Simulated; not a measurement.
# How little is enough? Convergence of the optics of CaSe

Which mesh, basis and number of bands does the spectrum of CaSe need?

Calculated with an electronic-structure code; DFT, PBE, plane-wave PAW, default files, scalar-relativistic, independent-particle optical response without local fields.

The database entry behind the starting cell differs from later determinations by our own check (0.1 to 0.3 % short, probably kX units), so it need not match the best structure at ambient conditions.

## Step 1: Starting point

It takes space group Fm-3m (No. 225, cubic). Conventional cell: a = 5.912 Å, b = 5.912 Å, c = 5.912 Å, α = 90.00°, β = 90.00°, γ = 90.00°. Nearest to Se lie 6 Ca at 2.96 Å. Nearest to Ca lie 6 Se at 2.96 Å. Farther neighbours and most contacts between anions are not listed.

## Step 2: Ground state and bands

First the ground state: is it a metal or has it a gap?

Contents of input.yaml:

```yaml
crystal:
  lattice:
    - [0.0, 2.956, 2.956]
    - [2.956, 0.0, 2.956]
    - [2.956, 2.956, 0.0]
  atoms:
    - { symbol: Se, position: [0.5, 0.5, 0.5] }
    - { symbol: Ca, position: [0.0, 0.0, 0.0] }
kpoints:
  mp_grid: { grid: [7, 7, 7] }
  band_path:
    path:
      - [[0.0, 0.0, 0.0], [0.5, 0.0, 0.5], [0.5, 0.25, 0.75], [0.375, 0.375, 0.75], [0.0, 0.0, 0.0], [0.5, 0.5, 0.5], [0.625, 0.25, 0.625], [0.5, 0.25, 0.75], [0.5, 0.5, 0.5], [0.375, 0.375, 0.75]]
      - [[0.625, 0.25, 0.625], [0.5, 0.0, 0.5]]
    npoints: 5
scf:
  occupations: { method: fermi_dirac, width: 0.05 }
  n_extra_bands: 6
hamiltonian:
  xc: pbe
  pseudopotentials: { kind: paw }
output:
  forces: true
  stress: true
  populations: true
  write_bands: true
```

Started as:

```console
$ dft run input.yaml --threads 4 --pin off --max-ram 8192MiB --backend cpu --events-out ev --progress --plain --runs-dir out
```

The log of the run:

```text
[...]
Crystal: 2 atoms, lattice volume = 51.659 Å³
Basis set: ecut = 420 eV, 965 PW (Γ), exchange–correlation on 60×60×60 points (8 copies of the dense FFT grid, shifted against one another)
Bands: 19, of which v1, the nominal top of the filled ones, is band 13 counted from 1 (12 counted from 0)
[...]
Space group: Fm-3m (ITA 225), of the structure as read, at distance tolerance 3.7e-5 Å
k-points: 20 of 343
[...]
preconditioner: auto → none  [insulator: Δε(μ)=2.081 eV  Ē_g=9.456 eV  σ=0.050 eV  W_gap=1.00  n_scr=14 (ndim 8)  ℏωp=14.6 eV  f_vac=0.000  D(μ)=0.00/eV (n_scr^D=0)  ε∞_Penn≈3.4]
[...]
SCF 1 converged in 6 iterations: F = -7289.998498 eV  dr2 = 1.02e-8
[...]
SCF converged after 6 iterations
Free energy (F): -7289.998498 eV
[...]
Fermi energy:    8.124668 eV
[...]
```

Run time: 0.73 s. Hardware: 4 threads of Intel Xeon Platinum 8559C (Emerald Rapids), shared host; peak memory 0.43 GiB; 1.8 s of CPU time.

There is a gap, 2.03 eV on the path, so no carriers' term is needed. The cell is left with a pressure of 1.2 GPa, as it stands unrelaxed at this level.

## Step 3: Spectrum

The spectrum is a sum over vertical transitions between filled and empty bands at the fixed density, so many empty bands are needed.

input.yaml, the sections that differ from step 2:

```yaml
kpoints:
  mp_grid: { grid: [7, 7, 7] }
scf:
  occupations: { method: fixed }
output:
  optics:
    e_range: [0, 15]
    de: 0.05
    sigma: 0.15
    nscf_kmesh: { grid: [10, 10, 10] }
    bands: { spectra_wanted_up_to: 15 }
# crystal, hamiltonian: as in step 2
```

The log of the run:

```text
[...]
Crystal: 2 atoms, lattice volume = 51.659 Å³
Basis set: ecut = 420 eV, 965 PW (Γ)
Bands: 17, of which v1, the nominal top of the filled ones, is band 13 counted from 1 (12 counted from 0)
[...]
k-points: 20 of 343
[...]
SCF 1 converged in 9 iterations: F = -7289.998495 eV  dr2 = 9.12e-13
[...]
SCF converged after 9 iterations
Free energy (F): -7289.998495 eV
[...]
Fermi energy:    7.096024 eV
[...]
(head of the table of spectra)
# eps_inf(xx yy zz) = 6.144074 6.144074 6.144074
# eps_inf_bands = all
# eps_inf_summed_bands(xx yy zz) = 6.114963 6.114963 6.114963
# eps_inf_completed(xx yy zz) = 6.144074 6.144074 6.144074
# k_sum = mesh_cells
# eps2_relative_error = 0.0008
# eps_inf_relative_error = 0.0038
# f_sum_n_eff(xx yy zz) = 13.137421 13.137421 13.137421 of n_electrons = 26.000000
# f_sum_n_eff_momentum_only(xx yy zz) = 12.222147 12.222147 12.222147
# n_bands = 32
# n_bands_set_by = photon_energy
# valid_up_to_ev = 21.103116
# evaluated_top_ev = 73.150000
# all_electron_strengths = true
# band_completion = completed
# lanczos_steps = 7
# wanted_up_to_ev = 15.000000
# change_inside_cells = 0.0002 (estimated)
```

Run time: 5.2 s. Hardware: 4 threads; peak memory 0.78 GiB.

Im ε, any direction against photon energy; read off at these points:

photon energy (eV), Im ε, any direction and a bar:
```
     2.50       0.00 
     3.00       1.21 ####
     3.50       5.02 ################
     4.00       7.27 ########################
     4.50       7.85 #########################
     5.00       8.09 ##########################
     5.50       8.71 ############################
     5.65       9.25 ##############################
     6.00       8.16 ##########################
     6.50       7.49 ########################
     7.00       7.45 ########################
     7.50       5.76 ###################
     8.00       3.29 ###########
     8.50       3.27 ###########
     9.00       1.50 #####
     9.50       1.58 #####
    10.00       1.69 #####
    10.50       2.08 #######
    11.00       2.10 #######
    11.50       2.50 ########
    12.00       1.04 ###
    12.50       0.80 ###
    13.00       0.74 ##
    13.50       0.67 ##
    14.00       0.74 ##
    14.50       0.56 ##
    15.00       0.49 ##
```

## Step 4: K-mesh of the sum at mesh points

A plain sum over mesh points converges slowly, because sharp features of the joint density of states are sampled at few places.

input.yaml, as its differences from that of step 3:

```diff
@@ -20,3 +20,4 @@
     sigma: 0.15
-    nscf_kmesh: { grid: [10, 10, 10] }
+    nscf_kmesh: { grid: [4, 4, 4] }
+    kdotp_interpolation: "off"
     bands: { spectra_wanted_up_to: 15 }
```

The other runs of the series differ from it in this setting alone.

| k-mesh of the sum at mesh points | electronic dielectric constant ε∞, mean over x, y and z (by symmetry where fewer were run) | against the last (%) | curve against the last (%) | time | memory (GiB) |
| --- | --- | --- | --- | --- | --- |
| 4×4×4 | 6.825 | +11.09 | 66.2 | 1.6 s | 0.41 |
| 5×5×5 | 6.421 | +4.51 | 41.7 | 1.8 s | 0.41 |
| 7×7×7 | 6.192 | +0.78 | 24.0 | 2.2 s | 0.43 |
| 10×10×10 | 6.147 | +0.06 | 8.9 | 3.3 s | 0.49 |
| 13×13×13 | 6.144 | +0.00 | 8.6 | 4.5 s | 0.54 |
| 17×17×17 | 6.144 | +0.00 | 0.0 | 6.7 s | 0.71 |

The curve's departure is the area between Im ε of a run and of the last, over the area under the last, as far as both reach. Times are for 4 threads of Intel Xeon Platinum 8559C (Emerald Rapids), shared host.

The Im ε has structure finer than the step of the table below, so its rows give means over 0.5 eV, whole bins alone (the curve runs from 0 to 15 eV). Peaks (eV: height): 4×4×4 3.35: 16.4, 4.45: 29.2, 5.15: 17.9, 6.00: 9.45, 6.50: 11.1, 7.50: 11.9, 11.20: 5.46; 10×10×10 3.85: 8.07, 4.55: 9.63, 5.15: 9.14, 5.50: 9.51, 6.30: 9.52, 7.00: 7.60, 11.45: 2.77; 17×17×17 4.95: 8.95, 5.45: 9.03, 11.45: 2.56.

The runs together. The Im ε by photon energy; means over each step:

| photon energy (eV) | 4×4×4 | 10×10×10 | 17×17×17 |
| --- | --- | --- | --- |
| 2.0 | 0 | 0 | 0 |
| 2.5 | 0.0996 | 0.00847 | 0.00319 |
| 3.0 | 5.74 | 1.43 | 1.38 |
| 3.5 | 8.22 | 4.91 | 5.04 |
| 4.0 | 1.79 | 7.23 | 7.25 |
| 4.5 | 16.0 | 8.34 | 7.77 |
| 5.0 | 8.90 | 7.79 | 8.09 |
| 5.5 | 4.12 | 8.63 | 8.74 |
| 6.0 | 6.54 | 8.12 | 8.28 |
| 6.5 | 7.20 | 7.83 | 7.54 |
| 7.0 | 6.72 | 7.10 | 7.39 |
| 7.5 | 9.99 | 5.97 | 5.82 |
| 8.0 | 3.05 | 3.47 | 3.53 |
| 8.5 | 2.08 | 3.09 | 3.11 |
| 9.0 | 0.617 | 1.60 | 1.56 |
| 9.5 | 2.50 | 1.46 | 1.53 |
| 10.0 | 0.670 | 1.84 | 1.75 |
| 10.5 | 1.45 | 2.00 | 2.04 |
| 11.0 | 3.21 | 2.13 | 2.13 |
| 11.5 | 3.25 | 2.38 | 2.31 |
| 12.0 | 1.35 | 1.08 | 1.12 |
| 12.5 | 0.345 | 0.834 | 0.820 |
| 13.0 | 0.561 | 0.713 | 0.735 |
| 13.5 | 0.479 | 0.682 | 0.674 |
| 14.0 | 0.419 | 0.750 | 0.700 |
| 14.5 | 0.397 | 0.468 | 0.536 |

From 7×7×7 on, the result stays within 1 % of the last run, at 33 % of its time. The curve still moves by 9 % between the last two runs.

## Step 5: K-mesh with k·p interpolation

Interpolation inside the mesh's cells should converge on much coarser meshes.

input.yaml, as its differences from that of step 4:

```diff
@@ -21,3 +21,2 @@
     nscf_kmesh: { grid: [4, 4, 4] }
-    kdotp_interpolation: "off"
     bands: { spectra_wanted_up_to: 15 }
```

The other runs of the series differ from it in this setting alone.

| k-mesh with k·p interpolation | electronic dielectric constant ε∞, mean over x, y and z (by symmetry where fewer were run) | against the last (%) | main peak (eV) | curve against the last (%) | time | memory (GiB) |
| --- | --- | --- | --- | --- | --- | --- |
| 4×4×4 | 6.143 | -0.01 | 5.67 | 0.4 | 2.1 s | 0.59 |
| 6×6×6 | 6.144 | -0.00 | 5.66 | 0.1 | 2.6 s | 0.64 |
| 8×8×8 | 6.143 | -0.01 | 5.66 | 0.0 | 4.1 s | 0.7 |
| 10×10×10 | 6.144 | +0.00 | 5.66 | 0.1 | 5.2 s | 0.78 |
| 14×14×14 | 6.144 | +0.00 | 5.66 | 0.0 | 7.8 s | 0.99 |

Times are for 4 threads of Intel Xeon Platinum 8559C (Emerald Rapids), shared host.

The runs together. The Im ε by photon energy; read off at these points:

```csv
photon energy (eV),4×4×4,8×8×8,14×14×14
2.50,0,0,0
3.00,1.21,1.21,1.21
3.50,5.01,5.02,5.02
4.00,7.28,7.28,7.27
4.50,7.86,7.85,7.85
5.00,8.12,8.09,8.09
5.50,8.67,8.71,8.71
5.65,9.20,9.25,9.25
6.00,8.16,8.15,8.15
6.50,7.49,7.50,7.50
7.00,7.39,7.45,7.45
7.50,5.77,5.76,5.77
8.00,3.28,3.29,3.29
8.50,3.29,3.27,3.28
9.00,1.49,1.49,1.49
9.50,1.57,1.58,1.58
10.00,1.70,1.69,1.69
10.50,2.08,2.08,2.07
11.00,2.09,2.10,2.1
11.50,2.50,2.50,2.51
12.00,1.04,1.04,1.04
12.50,0.795,0.800,0.801
13.00,0.741,0.740,0.739
13.50,0.668,0.673,0.673
14.00,0.745,0.742,0.743
14.50,0.558,0.556,0.556
15.00,0.493,0.492,0.492
```

Even the cheapest run, 4×4×4, lies within 1 % of the last. The whole curve is within 5 % from 4×4×4 on.

## Step 6: Number of bands

Each empty band adds transitions at higher energy and a little to the static response.

input.yaml, as its differences from that of step 5:

```diff
@@ -20,3 +20,3 @@
     sigma: 0.15
-    nscf_kmesh: { grid: [4, 4, 4] }
-    bands: { spectra_wanted_up_to: 15 }
+    nscf_kmesh: { grid: [10, 10, 10] }
+    bands: { spectra_wanted_up_to: 6 }
```

The other runs of the series differ from it in this setting alone.

```
number of bands  ε∞ from the summed bands alone  against the last (%)  main peak (eV)   time  memory (GiB)
       21 bands                           5.903                 -3.73            5.66  3.9 s          0.67
       26 bands                           6.096                 -0.57            5.66  3.9 s          0.73
       32 bands                           6.115                 -0.27            5.66  5.2 s          0.78
       48 bands                           6.126                 -0.09            5.66    5 s          0.85
       71 bands                           6.131                 +0.00            5.66  7.2 s           0.9
```

Times are for 4 threads of Intel Xeon Platinum 8559C (Emerald Rapids), shared host.

The runs together. Im ε against photon energy; read off at these points:

| photon energy (eV) | 21 bands | 32 bands = 71 bands |
| --- | --- | --- |
| 2.60 | 2.9e-4 | 2.9e-4 |
| 2.80 | 0.0775 | 0.0779 |
| 3.00 | 1.21 | 1.21 |
| 3.20 | 3.02 | 3.02 |
| 3.40 | 4.32 | 4.32 |
| 3.60 | 5.82 | 5.82 |
| 3.80 | 7.12 | 7.12 |
| 4.00 | 7.27 | 7.27 |
| 4.20 | 7.31 | 7.31 |
| 4.40 | 7.68 | 7.68 |
| 4.60 | 7.94 | 7.94 |
| 4.80 | 8.03 | 8.03 |
| 5.00 | 8.09 | 8.09 |
| 5.20 | 8.19 | 8.18 |
| 5.40 | 8.42 | 8.42 |
| 5.60 | 9.13 | 9.13 |
| 5.65 | 9.25 | 9.25 |
| 5.80 | 8.57 | 8.57 |
| 6.00 | 8.16 | 8.16 |
| 6.20 | 8.27 | 8.27 |
| 6.40 | 7.70 | 7.69 |
| 6.60 | 7.28 | 7.28 |

From 26 bands on, the result stays within 1 % of the last run, at 55 % of its time. With the program's estimate for the higher bands added, the runs give 6.144 to 6.145, so the estimate removes most of this error.

## Step 7: Basis size

The basis has to describe filled and empty states alike.

input.yaml, as its differences from that of step 6:

```diff
@@ -15,2 +15,4 @@
   pseudopotentials: { kind: paw }
+basis:
+  ecutwfc: 230.0
 output:
@@ -21,2 +23,2 @@
     nscf_kmesh: { grid: [10, 10, 10] }
-    bands: { spectra_wanted_up_to: 6 }
+    bands: { spectra_wanted_up_to: 15 }
```

The other runs of the series differ from it in this setting alone.

| basis size | electronic dielectric constant ε∞, mean over x, y and z (by symmetry where fewer were run) | against the last (%) | main peak (eV) | curve against the last (%) | time | memory (GiB) |
| --- | --- | --- | --- | --- | --- | --- |
| 230 eV | 6.069 | -1.23 | 5.70 | 5.9 | 3.4 s | 0.75 |
| 290 eV | 6.137 | -0.13 | 5.66 | 0.7 | 3.7 s | 0.76 |
| 360 eV | 6.144 | -0.01 | 5.66 | 0.0 | 3.9 s | 0.78 |
| 420 eV | 6.144 | -0.00 | 5.66 | 0.0 | 5.2 s | 0.78 |
| 520 eV | 6.144 | -0.00 | 5.66 | 0.0 | 5.3 s | 0.82 |
| 670 eV | 6.144 | +0.00 | 5.66 | 0.0 | 6.7 s | 0.86 |

Times are for 4 threads of Intel Xeon Platinum 8559C (Emerald Rapids), shared host.

From 290 eV on, the result stays within 1 % of the last run, at 56 % of its time. The whole curve is within 5 % from 290 eV on.

## Step 8: K-mesh of the static perturbation run

This series holds local fields and the functional's kernel, unlike the sums above. Perturbation theory needs no empty bands, but the field response converges with the mesh more slowly than the energy.

input.yaml, the sections that differ from step 7:

```yaml
kpoints:
  mp_grid: { grid: [4, 4, 4] }
dielectric:
  field_mesh: kpoints
# crystal, scf, hamiltonian: as in step 7
# basis: removed
# output: removed
```

The other runs of the series differ from it in this setting alone.

| k-mesh of the static perturbation run | electronic dielectric constant ε∞, mean over x, y and z (by symmetry where fewer were run) | against the last (%) | time | memory (GiB) |
| --- | --- | --- | --- | --- |
| 4×4×4 | 5.428 | -4.30 | 1.1 s | 0.46 |
| 5×5×5 | 5.559 | -1.99 | 1.4 s | 0.48 |
| 7×7×7 | 5.652 | -0.34 | 2.6 s | 0.53 |
| 9×9×9 | 5.672 | +0.00 | 4.2 s | 0.62 |

Times are for 4 threads of Intel Xeon Platinum 8559C (Emerald Rapids), shared host.

From 7×7×7 on, the result stays within 1 % of the last run, at 64 % of its time.

## Step 9: Results

```yaml
k_mesh_of_the_sum_at_mesh_points: 7×7×7 (6.192, 2.2 s)
k_mesh_with_k_p_interpolation: 4×4×4 (6.143, 2.1 s)
number_of_bands: 26 bands (6.096, 3.9 s)
basis_size: 290 eV (6.137, 3.7 s)
k_mesh_of_the_static_perturbation_run: 7×7×7 (5.652, 2.6 s)
```

What this shows: Settings that hold the static response within 1 %: k-mesh of the sum at mesh points: 7×7×7; k-mesh of the static perturbation run: 7×7×7; number of bands (summed bands alone): 26 bands; basis size: 290 eV; k-mesh with k·p interpolation: 4×4×4. The static response is most sensitive to the k-mesh of the sum at mesh points, where the cheapest run is off by 11.1 %. For the whole curve within 5 %: k-mesh with k·p interpolation: 4×4×4; basis size: 290 eV. Converging each setting alone doesn't prove that they hold together. Convergence concerns the numerics only. In the base spectrum excitons and phonon-assisted transitions are missing, and so are local fields; PBE gaps are as a rule too small, which pulls the onset down and ε∞ up. In the base run ε includes the program's bounded estimate of what the bands above those summed add.

[Logs are printed without paths, hosts, clocks, repeated set-up lines and the standing remarks that a program may print on its own settings, such as how far it seeks lower states.]

[Hosts, paths, dates, database ids (printed as entryN), source tags and the programs' standing remarks are cut or masked in the printed files.]
